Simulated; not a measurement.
**CeNiC2: which magnetic order is lowest**

Does CeNiC2 prefer parallel or opposed moments?

Method: PBE with U = 6 eV on Ce f; plane-wave spin-polarised DFT, collinear, default PAW files, self-consistent single point.

Experimental background.

For CeNiC2, orthorhombic CeNiC2 type (earlier literature study), “muSR and inelastic neutron scattering investigations of the noncentrosymmetric antiferromagnet CeNiC2” (2014, arxiv:1403.2859) quotes earlier work: moment (ordered moment per Ce) 0.25 μB [literature value; moment reduced, attributed to Kondo screening; the CEF model gives …].

In doubt: a part-filled 4f shell, where there is one, can sit in one of many states, so energies may not be the lowest and differences between runs may mislead.

## (1) Starting point

Symmetry: Amm2, No. 38, orthorhombic system. Conventional cell: a = 3.863 Å, b = 4.509 Å, c = 6.059 Å, α = 90.00°, β = 90.00°, γ = 90.00°. Ce has 8 C at 2.73 to 2.78 Å and 6 Ni at 3.04 to 3.07 Å nearest. Nearest to Ni lie 4 C at 1.95 to 2.00 Å and 6 Ce at 3.04 to 3.07 Å. C has 1 C at 1.38 Å and 2 Ni at 1.95 to 2.00 Å and 4 Ce at 2.73 to 2.78 Å nearest. Farther neighbours are not listed.

As a file:

```cif
data_structure
_symmetry_space_group_name_H-M 'Amm2'
_symmetry_Int_Tables_number 38
_cell_length_a 3.8631
_cell_length_b 4.5090
_cell_length_c 6.0589
_cell_angle_alpha 90.000
_cell_angle_beta 90.000
_cell_angle_gamma 90.000
_cell_volume 105.54
loop_
_atom_site_label
_atom_site_type_symbol
_atom_site_symmetry_multiplicity
_atom_site_Wyckoff_symbol
_atom_site_fract_x
_atom_site_fract_y
_atom_site_fract_z
_atom_site_occupancy
Ce1 Ce 2 a 0.00000 0.50000 0.49336 1
Ni1 Ni 2 b 0.50000 0.50000 0.09890 1
C1 C 4 e 0.50000 0.65264 0.78967 1
```

## (2) Order 1, typed as ferro ++

A self-consistent run from these starting moments shows which magnetic state they lead to.

All moments start parallel, the simplest order.

The input, input.yaml:

```yaml
crystal:
  lattice:
    - [3.86306801, 0.0, 0.0]
    - [0.0, 2.2544835692, 3.0294332271]
    - [0.0, -2.2544835692, 3.0294332271]
  atoms:
    - { symbol: Ce, position: [0.0, 0.99335559, 0.99335559], spin: 1.0 }
    - { symbol: Ni, position: [0.5, 0.59890252, 0.59890252], spin: 1.0 }
    - { symbol: C, position: [0.5, 0.44231236, 0.13702953] }
    - { symbol: C, position: [0.5, 0.13702953, 0.44231236] }
magnetization:
  spin_polarized: true
kpoints:
  mp_grid: { grid: [12, 12, 12] }
hamiltonian:
  xc: pbe
  hubbard: { sites: [{ species: Ce, l: f, u_eff: 6.0 }] }
scf:
  occupations: { method: fermi_dirac, width: 0.05 }
checkpoint:
  write: ground.run
  compress: false
  write_wavefunctions: false
  write_every: 100000
```

Started as:

```bash
$ dft run input.yaml --threads 2 --pin off --max-ram 5120MiB --backend cpu --events-out ev --progress --plain --runs-dir out
```

Numbers of over 12 decimals in the logs are rounded to 6 here.

Log:

```text
Ce: projections on atomic orbitals take those of the free atom [Kr 4d10] 4f1 5s2 5p6 5d1 6s2, of charge +0.00 (hamiltonian.pseudopotentials.projection_atoms); the dataset's partial waves leave at most 1.4e-5 of an orbital's norm unspanned inside its sphere
Ni: projections on atomic orbitals take those of the free atom [Ne] 3s2 3p6 3d8 4s2, of charge +0.00 (hamiltonian.pseudopotentials.projection_atoms); the dataset's partial waves leave at most 1.6e-6 of an orbital's norm unspanned inside its sphere
C: projections on atomic orbitals take those of the free atom [He] 2s2 2p2, of charge +0.00 (hamiltonian.pseudopotentials.projection_atoms); the dataset's partial waves leave at most 3.7e-9 of an orbital's norm unspanned inside its sphere
band count auto-derived: 29 (N_el = 38.0; filled up to band 19; 24 by the electrons, moments and atoms)
Engine: dft, x86_64-unknown-linux-gnu
Pseudopotentials: kind: paw
Pseudopotential: Ce, paw, valence charge 12, recommended cutoff 420 eV (normal), Ce.paw
Pseudopotential: Ni, paw, valence charge 18, recommended cutoff 420 eV (normal), Ni.paw
Pseudopotential: C, paw, valence charge 4, recommended cutoff 420 eV (normal), C.paw
Functional definition: PBE
  parameter kappa = 0.804
  parameter beta = 0.066725
  exchange = pbe_x(kappa = kappa, mu = beta*pi^2/3)
  correlation = pbe_c(beta = beta)
Crystal: 4 atoms, lattice volume = 52.768 Å³
Basis set: ecut = 420 eV, 1009 PW (Γ)
Bands: 34, of which v1, the nominal top of the filled ones, is band 19 counted from 1 (18 counted from 0)
Symmetry: 4 space group operations
Space group: Amm2 (ITA 38), of the structure as read, at distance tolerance 3.8e-5 Å
Magnetic group: BNS 38.187 (UNI 285), of the structure as read, at distance tolerance 3.8e-5 Å
k-points: 301 of 1728 (time reversal used)
Non-local potential: Ce, projectors of the file, l = 0: 3, l = 1: 2, l = 2: 2, l = 3: 3
Non-local potential: Ni, projectors of the file, l = 0: 3, l = 1: 2, l = 2: 3, l = 3: 1
Non-local potential: C, projectors of the file, l = 0: 2, l = 1: 2, l = 2: 1
PAW form: soft (Blöchl's): semilocal exchange-correlation on the pseudo side does not see the compensation charge
PAW one-centre angular grid: Ce, 590 points (default); XC on 64 Gauss nodes
PAW one-centre angular grid: Ni, 590 points (default); XC on 64 Gauss nodes
PAW one-centre angular grid: C, 110 points (default); XC on 64 Gauss nodes
Initial density: superposition of atomic densities (chi_scale 0.1, normalization cell, long waves kept (reshape's long-wave potential 0.00 eV rms))
Starting moments: Σ|m| = 1 μB on 1 of 4 sites
Initial wavefunctions: pseudopotential atomic-orbital guess
Functional: x = pbe(κ = 0.804, μ = 0.219515), c = pbe(β = 0.066725)
SCF iter   1: F=—  HF=-12918.425629 eV  |F-HF|=—  |Δ(HF+E_count)|=         —  Δρ=1.01e-1 (↑5.41e-2 ↓1.01e-1)  dr2=4.26e0  dr2_m=1.31e0  M=1.282 μB ∫|m|=1.352 μB  β_m=0.30  ethr=3.10e-3  ⟨swp⟩=5.0  Hψ=77461  notcnv=0  defer=336
preconditioner: auto → Kerker (q_TF=auto, 2.583 Å⁻¹)  [metal: Δε(μ)=0.005 eV  Ē_g=12.526 eV  σ=0.050 eV  W_gap=0.02  n_scr=16 (ndim 8)  ℏωp=27.0 eV  f_vac=0.002  D(μ)=2.30/eV (n_scr^D=22)]
spin=Collinear: Kerker preconditioning applied to the charge; magnetization (m = ρ↑ − ρ↓) channel mixes plain (no charge-response kernel on spin).
SCF iter   2: F=—  HF=-12917.751680 eV  |F-HF|=—  |Δ(HF+E_count)|=   6.74e-1  Δρ=7.32e-2 (↑4.17e-2 ↓7.32e-2)  dr2=2.08e0  dr2_m=7.86e-1  M=1.255 μB ∫|m|=1.322 μB  β_m=0.65  ethr=3.10e-3  ⟨swp⟩=2.4  Hψ=33252  notcnv=0
SCF iter   3: F=—  HF=-12917.275915 eV  |F-HF|=—  |Δ(HF+E_count)|=   4.76e-1  Δρ=2.37e-2 (↑9.09e-3 ↓2.37e-2)  dr2=4.82e-1  dr2_m=2.93e-2  M=1.126 μB ∫|m|=1.161 μB  β_m=0.67  ethr=3.10e-3  ⟨swp⟩=3.7  Hψ=46345  notcnv=0
SCF iter   4: F=—  HF=-12917.312119 eV  |F-HF|=—  |Δ(HF+E_count)|=   3.62e-2  Δρ=3.04e-2 (↑3.04e-2 ↓2.16e-2)  dr2=9.15e-1  dr2_m=1.01e-2  M=1.100 μB ∫|m|=1.134 μB  β_m=0.52  ethr=1.27e-3  ⟨swp⟩=2.4  Hψ=41031  notcnv=0
SCF iter   5: F=—  HF=-12917.230034 eV  |F-HF|=—  |Δ(HF+E_count)|=   8.21e-2  Δρ=4.30e-3 (↑4.30e-3 ↓3.05e-3)  dr2=9.96e-3  dr2_m=3.27e-3  M=1.084 μB ∫|m|=1.106 μB  β_m=0.76  ethr=1.27e-3  ⟨swp⟩=2.3  Hψ=33952  notcnv=0
SCF iter   6: F=—  HF=-12917.245850 eV  |F-HF|=—  |Δ(HF+E_count)|=   1.58e-2  Δρ=2.15e-3 (↑2.15e-3 ↓1.21e-3)  dr2=4.97e-3  dr2_m=1.42e-4  M=1.073 μB ∫|m|=1.087 μB  β_m=0.86  ethr=2.62e-5  ⟨swp⟩=2.3  Hψ=41103  notcnv=0
SCF iter   7: F=—  HF=-12917.246018 eV  |F-HF|=—  |Δ(HF+E_count)|=   1.69e-4  Δρ=7.43e-4 (↑5.52e-4 ↓7.43e-4)  dr2=5.81e-4  dr2_m=8.39e-6  M=1.075 μB ∫|m|=1.088 μB  β_m=0.93  ethr=1.31e-5  ⟨swp⟩=2.0  Hψ=29973  notcnv=0
SCF iter   8: F=—  HF=-12917.246030 eV  |F-HF|=—  |Δ(HF+E_count)|=   1.18e-5  Δρ=4.52e-4 (↑3.94e-4 ↓4.52e-4)  dr2=2.64e-4  dr2_m=6.95e-7  M=1.077 μB ∫|m|=1.089 μB  β_m=0.90  ethr=1.53e-6  ⟨swp⟩=1.2  Hψ=20820  notcnv=0
Symmetry: 2 space group operations
k-points: 476 of 1728 (time reversal used)
Initial density: handed on by an earlier stage of this run
Starting moments: Σ|m| = 1 μB on 1 of 4 sites; this step starts from the density that it was given
SCF iter   1: F=—  HF=-12917.267729 eV  |F-HF|=—  |Δ(HF+E_count)|=         —  Δρ=1.84e-2 (↑1.84e-2 ↓8.12e-4)  dr2=3.54e-2  dr2_m=4.39e-2  M=1.084 μB ∫|m|=1.113 μB  ethr=2.63e-6  ⟨swp⟩=7.7  Hψ=186799  notcnv=0  defer=1567
iteration 1: the SCF starts in the orbital order of the open f shells that the search before it chose, by its bands or by converging an SCF in each of two, with that order's moments; no other order was found more than 0.2 meV higher (one found slightly lower counts as degenerate)
preconditioner: auto → Kerker (q_TF=auto, 2.583 Å⁻¹)  [metal: Δε(μ)=0.004 eV  Ē_g=11.320 eV  σ=0.050 eV  W_gap=0.02  n_scr=16 (ndim 8)  ℏωp=27.0 eV  f_vac=0.003  D(μ)=1.82/eV (n_scr^D=16)]
spin=Collinear: Kerker preconditioning applied to the charge; magnetization (m = ρ↑ − ρ↓) channel mixes plain (no charge-response kernel on spin).
SCF iter   2: F=—  HF=-12917.274189 eV  |F-HF|=—  |Δ(HF+E_count)|=   6.46e-3  Δρ=1.08e-3 (↑6.11e-4 ↓1.08e-3)  dr2=7.79e-4  dr2_m=1.42e-4  M=1.086 μB ∫|m|=1.124 μB  β_m=0.30  ethr=2.63e-6  ⟨swp⟩=3.0  Hψ=93703  notcnv=0
[...]
SCF iter   4: F=—  HF=-12917.274227 eV  |F-HF|=—  |Δ(HF+E_count)|=   1.98e-5  Δρ=5.90e-4 (↑3.04e-4 ↓5.90e-4)  dr2=1.91e-4  dr2_m=4.40e-5  M=1.087 μB ∫|m|=1.125 μB  β_m=0.38  ethr=1.20e-6  ⟨swp⟩=1.1  Hψ=32733  notcnv=0
SCF iter   5: F=—  HF=-12917.274249 eV  |F-HF|=—  |Δ(HF+E_count)|=   2.20e-5  Δρ=4.46e-4 (↑2.46e-4 ↓4.46e-4)  dr2=1.57e-4  dr2_m=2.11e-5  M=1.088 μB ∫|m|=1.126 μB  β_m=0.39  ethr=5.03e-7  ⟨swp⟩=2.4  Hψ=42782  notcnv=0
SCF iter   6: F=—  HF=-12917.274265 eV  |F-HF|=—  |Δ(HF+E_count)|=   1.59e-5  Δρ=1.06e-4 (↑5.12e-5 ↓1.06e-4)  dr2=6.29e-6  dr2_m=1.38e-6  M=1.088 μB ∫|m|=1.128 μB  β_m=0.73  ethr=4.14e-7  ⟨swp⟩=2.1  Hψ=47106  notcnv=0
SCF iter   7: F=—  HF=-12917.274268 eV  |F-HF|=—  |Δ(HF+E_count)|=         —  Δρ=2.73e-5 (↑1.41e-5 ↓2.73e-5)  dr2=6.15e-7  dr2_m=3.74e-8  M=1.089 μB ∫|m|=1.129 μB  β_m=0.73  ethr=1.66e-8  ⟨swp⟩=2.0  Hψ=48166  notcnv=0
Mixer restart at iter 7: flushing history
SCF iter   8: F=—  HF=-12917.274268 eV  |F-HF|=—  |Δ(HF+E_count)|=         —  Δρ=5.12e-5 (↑5.12e-5 ↓4.23e-5)  dr2=3.19e-6  dr2_m=1.39e-8  M=1.089 μB ∫|m|=1.129 μB  β_m=0.73  ethr=1.62e-9  ⟨swp⟩=2.0  Hψ=49856  notcnv=0
Mixer restart at iter 8: flushing history
SCF iter   9: F=—  HF=-12917.274271 eV  |F-HF|=—  |Δ(HF+E_count)|=   3.02e-6  Δρ=1.53e-4 (↑1.49e-4 ↓1.53e-4)  dr2=3.29e-5  dr2_m=3.85e-9  M=1.089 μB ∫|m|=1.129 μB  β_m=0.45  ethr=1.62e-9  ⟨swp⟩=2.9  Hψ=53365  notcnv=0  recentre
SCF iter  10: F=—  HF=-12917.274268 eV  |F-HF|=—  |Δ(HF+E_count)|=   3.32e-6  Δρ=5.35e-6 (↑5.35e-6 ↓4.27e-6)  dr2=2.44e-8  dr2_m=6.13e-9  M=1.089 μB ∫|m|=1.129 μB  β_m=0.73  ethr=1.62e-9  ⟨swp⟩=2.4  Hψ=51492  notcnv=0
SCF iter  11: F=-12917.274268 eV  HF=-12917.274268 eV  |F-HF|=6.48e-9  |Δ(HF+E_count)|=   2.54e-8  Δρ=2.50e-6 (↑2.50e-6 ↓2.25e-6)  dr2=8.70e-9  dr2_m=1.62e-10  M=1.089 μB ∫|m|=1.129 μB  ethr=6.42e-11  ⟨swp⟩=1.5  Hψ=87192  notcnv=0
SCF 1 converged in 11 iterations: F = -12917.274268 eV  dr2 = 8.70e-9
  greatest PAW one-centre occupation: 1.000 electrons in one spin orbital (limit 2), on the Ni atom at site 1 (counted from 0), in its partial waves of l = 1
SCF converged after 19 iterations (8 of them in the search for the orbital order of the open f shells)
Magnetization: 1.0893 μB (19.5446 up, 18.4554 down)
Absolute magnetization: 1.1135 μB (∫|ρ↑−ρ↓|, with the PAW one-centre terms)
Spin contamination: 0.0183 ħ² per cell (⟨S²⟩ above its minimum at these occupations)
Per-site moments (μB) at R_I (Å): [(0.973072, 1.124223), (0.012839, 0.802950), (-0.00116306, 0.567810), (-0.00116306, 0.567810)]
Free energy (F): -12917.274268 eV
Harris-Foulkes:  -12917.274268 eV  (|F-HF|=6.48e-9)
Internal energy: -12917.258784 eV  (E = F + TS)
E sigma→0 (E₀):  -12917.266526 eV
Entropy (-TS):   -0.015483 eV (-3.871 meV/atom)
Fermi energy:    14.862282 eV
--- Per-component energies (eV) ---
  E_band       = -306.505209
  E_kinetic    = 831.906593
  E_local      = -5183.460026  (includes V_loc(G=0)·N_el)
  E_nonlocal   = 647.526011
  E_hartree    = 2188.237936
  E_xc         = -405.547745
  E_vxc        = -478.102702  (∫ρ·V_xc dr)
  E_hubbard    = 0.326420  (on-site DFT+U / exact-exchange correction)
  E_vhub       = -2.620249  (the Hubbard potential's part of the band-sum identity)
  E_paw        = -7304.590909  (= ΣΔE_a)
  E_vpaw       = -498.223297  (= ΣTr[D̂ρ^β])
  E_aug_tail   = 0.000524  (compensation charges beyond the density's cutoff)
  E_ewald      = -3691.657589
  E_smearing   = -0.015483  (= −TS)
  E_closure    = -0.000000  (closes the sum)
  Σ components = -12917.274268   (vs F -12917.274268, Δ=0.00e0)
--- Band table (eV; the first three rows and the last of 952) ---
  k-point 0 ↑: bands = [... 15 lower, 12.3527, 12.7057, 13.1802, 13.7918, 15.0732, 15.4749, 16.1878, 17.9394, ... 11 higher]
  k-point 1 ↑: bands = [... 15 lower, 12.3187, 12.6872, 13.0658, 13.6877, 15.0669, 15.6610, 16.2102, 17.8863, ... 11 higher]
  k-point 2 ↑: bands = [... 15 lower, 12.2857, 12.5879, 12.8113, 13.5359, 15.0675, 16.0369, 16.2381, 17.9921, ... 11 higher]
  k-point 475 ↓: bands = [... 15 lower, 12.7767, 12.9799, 13.2726, 14.6753, 17.2101, 18.2852, 18.8668, 18.9237, ... 11 higher]
Occupation matrices written to <dir>
```

Wall time 2.2 min (2 threads of Intel Xeon 6975P-C (Granite Rapids), shared host); peak memory 1.8 GiB; 4.2 min of CPU time.

In the SCF lines HF is the Harris–Foulkes energy and dr2 the Hartree energy of the density residual, in eV; the loop may stop once dr2 is under the threshold and the program's other checks hold. Hψ counts applications of the Hamiltonian.

Site moment by atom:

| atom | site moment (μB) |
| --- | --- |
| Ce1 | 0.973 |
| Ni2 | 0.013 |
| C3 | -0.001 |
| C4 | -0.001 |

The run ends ferromagnetic, with moments up to 0.973 μB; some typed moments fell under 0.15 μB.

(Continued in part 2 of 2.)

[Logs and program files are shortened in this print: banners, set-up blocks, solver, clock and traceback lines can be left out without a mark of their own.]

[Logs are printed without paths, hosts, clocks, repeated set-up lines and the standing remarks that a program may print on its own settings, such as how far it seeks lower states.]

[Hosts, paths, dates, database ids (printed as entryN), source tags and the programs' standing remarks are cut or masked in the printed files.]

[Where a cell is said to come from a database of computed structures, the database is the Materials Project.]
